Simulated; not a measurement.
**One crystal, many levels of theory: GeSe (Pnma)**

Wanted: a ladder of band gaps for GeSe (Pnma), from density functionals to G0W0.

Calculated with an electronic-structure code; density functionals, hybrids and G0W0, plane waves, PAW.

The database entry behind the starting cell differs from later determinations by our own check (about 0.3 % short), so it need not match the best structure at ambient conditions.

### 1. Set-up

It takes space group Pnma (No. 62, orthorhombic). The conventional cell has a = 10.790 Å, b = 3.820 Å, c = 4.380 Å, α = 90.00°, β = 90.00°, γ = 90.00°. Nearest to Ge lie 3 Se at 2.54 to 2.58 Å. Nearest to Se lie 3 Ge at 2.54 to 2.58 Å. Farther neighbours and most contacts between anions are not listed.

The cell and positions come from the Crystallography Open Database and are kept as given unless a step says otherwise. The default PAW set here is soft_2. Its files were made with PBE.

### 2. LDA on the 2×6×6 mesh

This step: DFT, LDA, plane waves, PAW.

input.yaml

```yaml
crystal:
  lattice:
    - [10.79, 0.0, 0.0]
    - [0.0, 3.82, 0.0]
    - [0.0, 0.0, 4.38]
  atoms:
    - { symbol: Ge, position: [0.121, 0.75, 0.894] }
    - { symbol: Ge, position: [0.621, 0.75, 0.606] }
    - { symbol: Ge, position: [0.379, 0.25, 0.394] }
    - { symbol: Ge, position: [0.879, 0.25, 0.106] }
    - { symbol: Se, position: [0.852, 0.75, 0.497] }
    - { symbol: Se, position: [0.352, 0.75, 0.003] }
    - { symbol: Se, position: [0.648, 0.25, 0.997] }
    - { symbol: Se, position: [0.148, 0.25, 0.503] }
kpoints:
  mp_grid: { grid: [2, 6, 6] }
  band_path:
    path:
      - [0.0, 0.0, 0.0]
      - [0.5, 0.0, 0.0]
      - [0.5, 0.5, 0.0]
      - [0.0, 0.5, 0.0]
      - [0.0, 0.0, 0.5]
      - [0.5, 0.0, 0.5]
      - [0.5, 0.5, 0.5]
      - [0.0, 0.5, 0.5]
      - [0.0, 0.0, 0.3333333333]
    npoints: 1
hamiltonian:
  xc: lda
scf:
  occupations: { method: fixed }
  n_extra_bands: 6
output:
  eigenvalues: true
```

The run is started by

```
$ dft run input.yaml --threads 3 --pin off --max-ram 92160MiB --backend cuda --events-out ev --progress --plain --runs-dir out --devices 1 --max-vram 13GiB  # rebuilt from the run's record
```

Numbers of over 12 decimals in the logs are rounded to 6 here.

Output:

```text
scf.n_extra_bands = 6 over 60 filled bands (N_el = 120.0): the run solves 66 bands
GPUs: using 1 of 1 available (devices: 1).
Engine: dft, x86_64-unknown-linux-gnu
Pseudopotentials: kind: paw
Pseudopotential: Ge, paw, valence charge 14, recommended cutoff 420 eV (normal), Ge.paw
Pseudopotential: Se, paw, valence charge 16, recommended cutoff 420 eV (normal), Se.paw
Functional definition: SPW92
  exchange = slater_x
  correlation = pw_c
device memory: the entry about to start is reckoned to put 4.2 GiB on a device that reports 35.3 GiB free (of which the cap on the GPU budget leaves the run 13.0 GiB)
GPU FFT provider: cuFFT
GPU libraries: cuBLAS 13.8.2, cuFFT 12.4.0, cuSOLVER 12.3.4
Crystal: 8 atoms, lattice volume = 180.534 Å³
Basis set: ecut = 420 eV, 3547 PW (Γ)
Bands: 66, of which v1, the nominal top of the filled ones, is band 60 counted from 1 (59 counted from 0)
Symmetry: 8 space group operations
Space group: Pnma (ITA 62), of the structure as read, at distance tolerance 5.7e-5 Å
k-points: 32 of 72
Non-local potential: Ge, projectors of the file, l = 0: 2, l = 1: 2, l = 2: 3, l = 3: 1
Non-local potential: Se, projectors of the file, l = 0: 2, l = 1: 2, l = 2: 3, l = 3: 1
PAW form: soft (Blöchl's): semilocal exchange-correlation on the pseudo side does not see the compensation charge
PAW frozen core: Ge, regenerated for the run's functional, and the local potential with it (the file was generated under x = pbe(κ = 0.804, μ = 0.219515), c = pbe(β = 0.066725))
PAW frozen core: Se, regenerated for the run's functional, and the local potential with it (the file was generated under x = pbe(κ = 0.804, μ = 0.219515), c = pbe(β = 0.066725))
PAW one-centre angular grid: Ge, 590 points (default); XC on 64 Gauss nodes
PAW one-centre angular grid: Se, 590 points (default); XC on 64 Gauss nodes
Initial density: superposition of atomic densities (neutral atoms: chi_scale 0, normalization atom), corrected by the library's trained network
Initial wavefunctions: pseudopotential atomic-orbital guess
GPU buffer pool allocated for 60750 grid points (all kernels)
GPU transforms: local potential and band sums: pruned to the plane-wave sphere, on 75×25×30
Functional: x = slater, c = lda
SCF iter   1: F=—  HF=-38397.605797 eV  |F-HF|=—  |Δ(HF+E_count)|=         —  Δρ=4.48e-3  dr2=2.06e-2  ethr=1.77e-3  ⟨swp⟩=4.9  Hψ=6611  notcnv=0  defer=114
preconditioner: auto → Resta (q_TF=auto, 2.549 Å⁻¹)  ε∞=3.0  [insulator: Δε(μ)=0.566 eV  Ē_g=17.644 eV  n_scr=56 (ndim 8)  ℏωp=24.7 eV  f_vac=0.000  ε∞_Penn≈3.0]
SCF iter   2: F=—  HF=-38397.596826 eV  |F-HF|=—  |Δ(HF+E_count)|=   8.97e-3  Δρ=2.36e-3  dr2=5.40e-3  ethr=1.72e-5  ⟨swp⟩=2.0  Hψ=3912  notcnv=0  defer=120
SCF iter   3: F=—  HF=-38397.595377 eV  |F-HF|=—  |Δ(HF+E_count)|=   1.45e-3  Δρ=5.27e-4  dr2=2.55e-4  ethr=4.50e-6  ⟨swp⟩=2.0  Hψ=2639  notcnv=0  defer=120
SCF iter   4: F=—  HF=-38397.595310 eV  |F-HF|=—  |Δ(HF+E_count)|=   6.72e-5  Δρ=1.06e-4  dr2=1.83e-5  ethr=2.13e-7  ⟨swp⟩=2.0  Hψ=3049  notcnv=0  defer=61
SCF iter   5: F=—  HF=-38397.595358 eV  |F-HF|=—  |Δ(HF+E_count)|=   4.83e-5  Δρ=4.15e-5  dr2=2.41e-6  ethr=1.52e-8  ⟨swp⟩=2.0  Hψ=3975  notcnv=0  defer=57
SCF iter   6: F=—  HF=-38397.595358 eV  |F-HF|=—  |Δ(HF+E_count)|=   4.57e-7  Δρ=9.23e-6  dr2=1.48e-7  ethr=2.01e-9  ⟨swp⟩=2.0  Hψ=3975  notcnv=0  defer=57
SCF iter   7: F=-38397.595358 eV  HF=-38397.595358 eV  |F-HF|=7.79e-10  |Δ(HF+E_count)|=   2.28e-9  Δρ=2.13e-6  dr2=9.19e-9  ethr=8.33e-11  ⟨swp⟩=8.2  Hψ=6953  notcnv=0
SCF 1 converged in 7 iterations: F = -38397.595358 eV  dr2 = 9.19e-9
[...]
device memory: the entry about to start is reckoned to put 3.0 GiB on a device that reports 41.4 GiB free (of which the cap on the GPU budget leaves the run 13.0 GiB)
NSCF: frozen V_eff on 9 k-points
SCF converged after 7 iterations
Free energy (F): -38397.595358 eV
Harris-Foulkes:  -38397.595358 eV  (|F-HF|=7.79e-10)
Internal energy: -38397.595358 eV  (E = F + TS)
E sigma→0 (E₀):  -38397.595358 eV
Fermi energy:    8.568299 eV
--- Per-component energies (eV) ---
  E_band       = -2098.701869
  E_kinetic    = 917.607116
  E_local      = -18692.423119  (includes V_loc(G=0)·N_el)
  E_nonlocal   = -687.083748
  E_hartree    = 8697.873826
  E_xc         = -715.233206
  E_vxc        = -653.849068  (∫ρ·V_xc dr)
  E_paw        = -15053.927349  (= ΣΔE_a)
  E_vpaw       = -378.703798  (= ΣTr[D̂ρ^β])
  E_aug_tail   = -0.001330  (compensation charges beyond the density's cutoff)
  E_ewald      = -12880.910302
  E_core_change = 16.502754  (= ΣΔE_core)
  E_smearing   = -0.000000  (= −TS)
  E_closure    = 0.000000  (closes the sum)
  Σ components = -38397.595358   (vs F -38397.595358, Δ=0.00e0)
--- Band table (eV; the first three rows and the last of 32) ---
  k-point 0: bands = [... 56 lower, 7.2646, 7.4542, 7.7458, 8.4659, 9.1473, 11.1818, 11.2526, 11.2597, ... 2 higher]
  k-point 1: bands = [... 56 lower, 7.2595, 7.2699, 7.9072, 8.3826, 9.2890, 10.5865, 11.1510, 11.2744, ... 2 higher]
  k-point 2: bands = [... 56 lower, 7.1143, 8.0141, 8.0469, 8.5683, 9.5854, 9.9109, 10.1071, 10.6108, ... 2 higher]
  k-point 31: bands = [... 56 lower, 7.0736, 7.0736, 7.0736, 7.0736, 11.0714, 11.0714, 11.0714, 11.0714, ... 2 higher]
```

It took 9.2 s on 1 × NVIDIA H100 80GB HBM3 (shared by 6 runs) with 3 threads of AMD EPYC 7R13 (Zen 3), shared host; peak memory 0.95 GiB; 21 s of CPU time.

This step gave:

| Property | Result |
| --- | --- |
| gap | 0.5790 eV |
| valence top at | k = (0.000, 0.000, 0.333) |
| conduction bottom at | Γ |
| least direct gap | 0.6814 eV |

Over mesh and listed points the gap is 0.579 eV, from k = (0.000, 0.000, 0.333) to k = Γ. The least direct gap found is 0.681 eV, at k = Γ.

### 3. PBEsol on the 2×6×6 mesh

This step: DFT, PBEsol, plane waves, PAW.

input.yaml: that of step 2 with these lines changed.

```diff
@@ -29,3 +29,3 @@
 hamiltonian:
-  xc: lda
+  xc: pbesol
 scf:
```

Output:

```text
[...]
GPUs: using 1 of 1 available (devices: 1).
[...]
GPU FFT provider: cuFFT
GPU libraries: cuBLAS 13.8.2, cuFFT 12.4.0, cuSOLVER 12.3.4
Crystal: 8 atoms, lattice volume = 180.534 Å³
Basis set: ecut = 420 eV, 3547 PW (Γ)
Bands: 66, of which v1, the nominal top of the filled ones, is band 60 counted from 1 (59 counted from 0)
Symmetry: 8 space group operations
[...]
k-points: 32 of 72
[...]
GPU buffer pool allocated for 60750 grid points (all kernels)
[...]
SCF iter   1: F=—  HF=-38712.626304 eV  |F-HF|=—  |Δ(HF+E_count)|=         —  Δρ=2.49e-3  dr2=1.68e-2  ethr=1.77e-3  ⟨swp⟩=5.0  Hψ=6621  notcnv=0  defer=113
[...]
SCF iter   7: F=-38712.619571 eV  HF=-38712.619571 eV  |F-HF|=2.98e-9  |Δ(HF+E_count)|=   3.53e-8  Δρ=1.81e-6  dr2=5.86e-9  ethr=8.33e-11  ⟨swp⟩=3.2  Hψ=5277  notcnv=0
SCF 1 converged in 7 iterations: F = -38712.619571 eV  dr2 = 5.86e-9
[...]
NSCF: frozen V_eff on 9 k-points
SCF converged after 7 iterations
Free energy (F): -38712.619571 eV
[...]
Internal energy: -38712.619571 eV  (E = F + TS)
E sigma→0 (E₀):  -38712.619571 eV
Fermi energy:    8.767168 eV
[...]
--- Band table (eV; the first three rows and the last of 32) ---
  k-point 0: bands = [... 56 lower, 7.4341, 7.6482, 7.9283, 8.6659, 9.3454, 11.3418, 11.4226, 11.4746, ... 2 higher]
  k-point 1: bands = [... 56 lower, 7.4276, 7.4503, 8.1135, 8.5800, 9.4888, 10.7972, 11.3511, 11.4552, ... 2 higher]
  k-point 2: bands = [... 56 lower, 7.2793, 8.2133, 8.2556, 8.7672, 9.8007, 10.1150, 10.3126, 10.8093, ... 2 higher]
  k-point 31: bands = [... 56 lower, 7.2566, 7.2566, 7.2566, 7.2566, 11.2574, 11.2574, 11.2574, 11.2574, ... 2 higher]
```

Elapsed: 9.7 s, on 1 × NVIDIA H100 80GB HBM3 (shared by 6 runs) with 3 threads; peak memory 0.94 GiB.

Numbers from this step:

```
gap                  : 0.5782 eV
valence top at       : k = (0.000, 0.000, 0.333)
conduction bottom at : Γ
least direct gap     : 0.6796 eV
```

Over mesh and listed points the gap is 0.578 eV, from k = (0.000, 0.000, 0.333) to k = Γ. The least direct gap found is 0.680 eV, at k = Γ. PBEsol against LDA: 0.578 − 0.579 = −0.001 eV, with the same mesh, files and cutoff, and both edges at the same k points.

### 4. PBE on the 2×6×6 mesh

Levels along a band path and on the mesh show where this functional puts the band edges.

This step: DFT, PBE, plane waves, PAW.

input.yaml: that of step 3 with these lines changed.

```diff
@@ -18,16 +18,11 @@
     path:
-      - [0.0, 0.0, 0.0]
-      - [0.5, 0.0, 0.0]
-      - [0.5, 0.5, 0.0]
-      - [0.0, 0.5, 0.0]
-      - [0.0, 0.0, 0.5]
-      - [0.5, 0.0, 0.5]
-      - [0.5, 0.5, 0.5]
-      - [0.0, 0.5, 0.5]
-      - [0.0, 0.0, 0.3333333333]
-    npoints: 1
+      - [[0.0, 0.0, 0.0], [0.5, 0.0, 0.0], [0.5, 0.5, 0.0], [0.0, 0.5, 0.0], [0.0, 0.0, 0.0], [0.0, 0.0, 0.5], [0.5, 0.0, 0.5], [0.5, 0.5, 0.5], [0.0, 0.5, 0.5], [0.0, 0.0, 0.5]]
+      - [[0.5, 0.0, 0.0], [0.5, 0.0, 0.5]]
+      - [[0.0, 0.5, 0.0], [0.0, 0.5, 0.5]]
+      - [[0.5, 0.5, 0.0], [0.5, 0.5, 0.5]]
+    npoints: 10
 hamiltonian:
-  xc: pbesol
+  xc: pbe
 scf:
-  occupations: { method: fixed }
+  occupations: { method: fermi_dirac, width: 0.02 }
   n_extra_bands: 6
@@ -35 +30,5 @@
   eigenvalues: true
+  write_density: true
+  write_potential: true
+  elf: true
+  volumetric_format: npy
```

Output:

```text
[...]
GPUs: using 1 of 1 available (devices: 1).
[...]
GPU FFT provider: cuFFT
GPU libraries: cuBLAS 13.8.2, cuFFT 12.4.0, cuSOLVER 12.3.4
Crystal: 8 atoms, lattice volume = 180.534 Å³
Basis set: ecut = 420 eV, 3547 PW (Γ)
Bands: 66, of which v1, the nominal top of the filled ones, is band 60 counted from 1 (59 counted from 0)
Symmetry: 8 space group operations
[...]
k-points: 32 of 72
[...]
--- Band table (eV; the first three rows and the last of 32) ---
  k-point 0: bands = [... 56 lower, 7.5562, 7.7846, 8.0652, 8.7974, 9.5305, 11.5433, 11.6339, 11.6556, ... 2 higher]
  k-point 1: bands = [... 56 lower, 7.5495, 7.5908, 8.2485, 8.7089, 9.6775, 10.9821, 11.5239, 11.6550, ... 2 higher]
  k-point 2: bands = [... 56 lower, 7.4027, 8.3459, 8.3940, 8.8943, 9.9987, 10.3011, 10.4964, 10.9717, ... 2 higher]
  k-point 31: bands = [... 56 lower, 7.3891, 7.3891, 7.3891, 7.3891, 11.4494, 11.4494, 11.4494, 11.4494, ... 2 higher]
[key lines of the parts left out:]
SCF converged after 7 iterations
Free energy (F): -39057.912405 eV
Fermi energy:    9.219342 eV
```

It took 4.3 s on 1 × NVIDIA H100 80GB HBM3 (shared by 6 runs) with 3 threads; peak memory 1.1 GiB; 6.9 s of CPU time.

Numbers from this step:

```
gap                  : 0.6361 eV
valence top at       : k = (0.000, 0.000, 0.333)
conduction bottom at : Γ
least direct gap     : 0.7331 eV
```

Over mesh and path the gap is 0.636 eV, from k = (0.000, 0.000, 0.333) to k = Γ. The least direct gap found is 0.733 eV, at k = Γ. PBE against PBEsol: 0.636 − 0.578 = +0.058 eV, with the same mesh, files and cutoff, and both edges at the same k points.

### 5. PBE+SOC on the 2×6×6 mesh

This run has two-component orbitals with spin-orbit coupling.

This step: DFT, PBE with spin-orbit coupling, plane waves, PAW.

input.yaml, the sections that differ from step 4:

```yaml
kpoints:
  mp_grid: { grid: [2, 6, 6] }
  band_path:
    path:
      - [0.0, 0.0, 0.0]
      - [0.5, 0.0, 0.0]
      - [0.5, 0.5, 0.0]
      - [0.0, 0.5, 0.0]
      - [0.0, 0.0, 0.5]
      - [0.5, 0.0, 0.5]
      - [0.5, 0.5, 0.5]
      - [0.0, 0.5, 0.5]
      - [0.0, 0.0, 0.3333333333]
    npoints: 1
scf:
  occupations: { method: fermi_dirac, width: 0.02 }
  n_extra_bands: 12
magnetization:
  noncollinear: true
  spin_orbit: true
output:
  eigenvalues: true
# crystal, hamiltonian: as in step 4
```

Output:

```text
[...]
GPUs: using 1 of 1 available (devices: 1).
[...]
non-collinear run that drives no moment, with spin-orbit: no starting moment large enough to seed its density (crystal.atoms[].spin), no starting occupations that ask for one, no magnetisation constraint and no magnetic field, so the semilocal B_xc is pinned to zero
[...]
GPU FFT provider: cuFFT
[...]
k-point 0: bands = [... 116 lower, 8.0827, 8.0827, 8.8149, 8.8149, 9.5259, 9.5259, 11.5344, 11.5344, ... 8 higher]
  k-point 1: bands = [... 116 lower, 8.2466, 8.2466, 8.7354, 8.7354, 9.6711, 9.6711, 10.9791, 10.9791, ... 8 higher]
  k-point 2: bands = [... 116 lower, 8.4143, 8.4143, 8.9133, 8.9133, 9.9874, 9.9874, 10.3070, 10.3070, ... 8 higher]
  k-point 31: bands = [... 116 lower, 7.4306, 7.4306, 7.4306, 7.4306, 11.4226, 11.4226, 11.4226, 11.4226, ... 8 higher]
[key lines of the parts left out:]
SCF converged after 9 iterations
Magnetization: |M| = 0.0000 μB,  M = (+0.0000, +0.0000, +0.0000) μB
Free energy (F): -39058.963579 eV
Fermi energy:    9.226532 eV
```

The job ended after 12 s (1 × NVIDIA H100 80GB HBM3 (shared by 6 runs) with 3 threads; peak memory 1.2 GiB; 18 s of CPU time).

Numbers from this step:

| Property | Result |
| --- | --- |
| gap | 0.6126 eV |
| valence top at | k = (0.000, 0.000, 0.333) |
| conduction bottom at | Γ |
| least direct gap | 0.7109 eV |

Over mesh and listed points the gap is 0.613 eV, from k = (0.000, 0.000, 0.333) to k = Γ. The least direct gap found is 0.711 eV, at k = Γ. PBE+SOC against PBE: 0.613 − 0.636 = −0.023 eV, with the same mesh, set of files (read in its fully relativistic form for the spin-orbit run) and cutoff, and both edges at the same k points. The spin-orbit run sees mesh and listed points alone, so its gap is an upper bound: the coupling can move an edge off these points, and the change over the zone, its sign included where it is small, is not known.

### 6. HSE06 on the 2×4×4 mesh

HSE06 mixes in a quarter of exact exchange at short range.

This step: DFT, HSE06, plane waves, PAW.

input.yaml: that of step 5 with these lines changed.

```diff
@@ -15,3 +15,3 @@
 kpoints:
-  mp_grid: { grid: [2, 6, 6] }
+  mp_grid: { grid: [2, 4, 4] }
   band_path:
@@ -29,9 +29,6 @@
 hamiltonian:
-  xc: pbe
+  xc: hse06
 scf:
-  occupations: { method: fermi_dirac, width: 0.02 }
-  n_extra_bands: 12
-magnetization:
-  noncollinear: true
-  spin_orbit: true
+  occupations: { method: fixed }
+  n_extra_bands: 6
 output:
```

Output:

```text
[...]
GPUs: using 1 of 1 available (devices: 1).
[...]
davidson cushion auto → on  (no smearing: the cushion is to keep the highest requested band from converging to the state above it; pin scf.eigensolver.cushion to override)
[...]
GPU FFT provider: cuFFT
GPU libraries: cuBLAS 13.8.2, cuFFT 12.4.0, cuSOLVER 12.3.4
Crystal: 8 atoms, lattice volume = 180.534 Å³
Basis set: ecut = 420 eV, 3547 PW (Γ)
[...]
Fermi energy:    8.459044 eV
[...]
--- Band table (eV; the first three rows and the last of 18) ---
  k-point 0: bands = [... 56 lower, 7.0263, 7.3243, 7.5991, 8.4590, 9.7028, 11.7912, 11.9261, 12.0390, ... 2 higher]
  k-point 1: bands = [... 56 lower, 6.9683, 7.4694, 8.1890, 8.3467, 10.1462, 10.6623, 11.2491, 11.6031, ... 2 higher]
  k-point 2: bands = [... 56 lower, 7.5773, 7.5773, 8.2246, 8.2246, 10.4321, 10.4321, 11.2496, 11.2496, ... 2 higher]
  k-point 17: bands = [... 56 lower, 6.8534, 6.8534, 6.8534, 6.8534, 11.7366, 11.7366, 11.7366, 11.7366, ... 2 higher]
[key lines of the parts left out:]
Free energy (F): -39066.972655 eV
```

Run time: 39 s. Hardware: 1 × NVIDIA H100 80GB HBM3 (shared by 6 runs) with 3 threads; peak memory 1.6 GiB; 63 s of CPU time.

Numbers from this step:

```
gap                     : 1.128 eV
valence top at          : k = (0.000, 0.000, 0.333)
conduction bottom at    : Γ
least direct gap        : 1.244 eV
exact-exchange fraction : 0.25
```

Over mesh and listed points the gap is 1.128 eV, from k = (0.000, 0.000, 0.333) to k = Γ. The least direct gap found is 1.244 eV, at k = Γ. On the 2×4×4 mesh alone the same run gives 1.244 eV, so that mesh misses an edge of HSE06: 1.244 − 1.128 = +0.116 eV. HSE06 against PBE: 1.128 − 0.636 = +0.492 eV. The runs also differ in mesh (2×6×6 and 2×4×4), so how much of this comes from the functional alone is not known.

### 7. PBE0 on the 2×4×4 mesh

PBE0 mixes in a quarter of exact exchange at all distances.

This step: DFT, PBE0, plane waves, PAW.

input.yaml: that of step 6 with these lines changed.

```diff
@@ -29,3 +29,3 @@
 hamiltonian:
-  xc: hse06
+  xc: pbe0
 scf:
```

Output:

```text
[...]
GPUs: using 1 of 1 available (devices: 1).
[...]
GPU FFT provider: cuFFT
GPU libraries: cuBLAS 13.8.2, cuFFT 12.4.0, cuSOLVER 12.3.4
Crystal: 8 atoms, lattice volume = 180.534 Å³
Basis set: ecut = 420 eV, 3547 PW (Γ)
Bands: 66, of which v1, the nominal top of the filled ones, is band 60 counted from 1 (59 counted from 0)
Symmetry: 8 space group operations
[...]
k-points: 18 of 32
[...]
Fermi energy:    8.123394 eV
[...]
--- Band table (eV; the first three rows and the last of 18) ---
  k-point 0: bands = [... 56 lower, 6.6728, 6.9762, 7.2450, 8.1234, 10.0207, 12.1395, 12.2777, 12.3902, ... 2 higher]
  k-point 1: bands = [... 56 lower, 6.6199, 7.1425, 7.8582, 8.0343, 10.4704, 10.9661, 11.5691, 11.9448, ... 2 higher]
  k-point 2: bands = [... 56 lower, 7.2564, 7.2564, 7.9176, 7.9176, 10.7304, 10.7304, 11.5682, 11.5682, ... 2 higher]
  k-point 17: bands = [... 56 lower, 6.4953, 6.4953, 6.4953, 6.4953, 12.0757, 12.0757, 12.0757, 12.0757, ... 2 higher]
[key lines of the parts left out:]
Free energy (F): -39066.682358 eV
```

It took 47 s on 1 × NVIDIA H100 80GB HBM3 (shared by 6 runs) with 3 threads; peak memory 1.6 GiB.

Numbers from this step:

```
gap                     : 1.712 eV
valence top at          : k = (0.000, 0.000, 0.333)
conduction bottom at    : Γ
least direct gap        : 1.897 eV
exact-exchange fraction : 0.25
```

Over mesh and listed points the gap is 1.712 eV, from k = (0.000, 0.000, 0.333) to k = Γ. The least direct gap found is 1.897 eV, at k = Γ. On the 2×4×4 mesh alone the same run gives 1.897 eV, so that mesh misses an edge of PBE0: 1.897 − 1.712 = +0.185 eV. PBE0 against HSE06: 1.712 − 1.128 = +0.584 eV, with the same mesh, files and cutoff, and both edges at the same k points.

[end of part 1 of 2]

[Paths, hosts, dates, memory and timing lines, banners, echoed tables and standing remarks are left out of the program output.]

[Logs are printed without paths, hosts, clocks, repeated set-up lines and the standing remarks that a program may print on its own settings, such as how far it seeks lower states.]

[Runs of the session that timed out or met a known fault of the program may be left out.]

[Cells called generated may have been cut or substituted from an entry of the Crystallography Open Database or the Materials Project.]

[Hosts, paths, dates, database ids (printed as entryN), source tags and the programs' standing remarks are cut or masked in the printed files.]

[Where an RPA ε∞ is given, it is that of the G0W0 mesh and is not shown converged in it. Names of k-points follow the symmetry that the program found, which can be lower than the space group named. Band edges on a path are those of the sampled points; other points can move an edge, and change direct to indirect where valleys lie close.]

[Hybrid gaps are those of their k-mesh and are not shown converged in it.]
